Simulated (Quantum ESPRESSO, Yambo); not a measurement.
Al2O3 (Corundum), treated twice.

The structure is trigonal, space group R-3c (No. 167). The conventional cell has a = 4.760 Å, b = 4.760 Å, c = 12.996 Å, α = 90.00°, β = 90.00°, γ = 120.00°. Al has 6 O at 1.85 to 1.97 Å nearest. Nearest to O lie 4 Al at 1.85 to 1.97 Å. Farther neighbours and most contacts between anions are not listed.

```xyz
10
Lattice="2.3802 1.3742 4.3319 -2.3802 1.3742 4.3319 0.0000 -2.7485 4.3319" Properties=species:S:1:pos:R:3 pbc="T T T"
Al    0.0000    0.0000    4.5765
Al    0.0000    0.0000    1.9213
Al    0.0000    0.0000    8.4191
Al    0.0000    0.0000   11.0743
O    -0.9203    1.3742    7.5808
O    -0.7300   -1.4841    7.5808
O     1.6503    0.1099    7.5808
O     0.9203   -1.3742    5.4148
O     0.7300    1.4841    5.4148
O    -1.6503   -0.1099    5.4148
```

The cell and positions come from the Crystallography Open Database and are kept as given unless a step says otherwise.

The first (Yambo, G0W0 on PBE, norm-conserving files, 4×4×4 mesh, 168 bands, screening to 136.1 eV, Godby-Needs plasmon pole) moved the gap on the mesh from 6.27 eV to 8.45 eV.

Question: What gap does the second give (Yambo, one-shot COHSEX on PBE, norm-conserving files, 4×4×4 mesh, 168 bands, screening to 136.1 eV, static)?

9.84 eV, that is +1.38 eV from the first. The static limit lacks the factor Z and usually overshoots.

In the one-shot COHSEX run levels were corrected at 1 k point alone, so a gap called «on the mesh» is the least over those, and an edge elsewhere would be missed.

Measured cost of this study's runs, whether or not they are used above (PBE, Al2O3, 10 atoms, cutoff 72 Ry), all on 4 MPI ranks of Arm Neoverse V1, shared host:

| program | run | k-mesh | bands | wall time |
| --- | --- | --- | --- | --- |
| Quantum ESPRESSO's pw.x | SCF | 6×6×6 | – | 68 s |
| Quantum ESPRESSO's pw.x | states at fixed density | 4×4×4 | 378 | 3.1 min |

Each time is that of one step. Some steps read the files of earlier runs, which need not all be listed here.

[Paths, hosts, dates, memory and timing lines, banners, echoed tables and standing remarks are left out of the program output.]

[Logs are printed without paths, hosts, clocks, repeated set-up lines and the standing remarks that a program may print on its own settings, such as how far it seeks lower states.]

[Runs of the session that timed out or met a known fault of the program may be left out.]

[Hosts, paths, dates, database ids (printed as entryN), source tags and the programs' standing remarks are cut or masked in the printed files.]

[This study's Quantum ESPRESSO runs used version 7.5.]
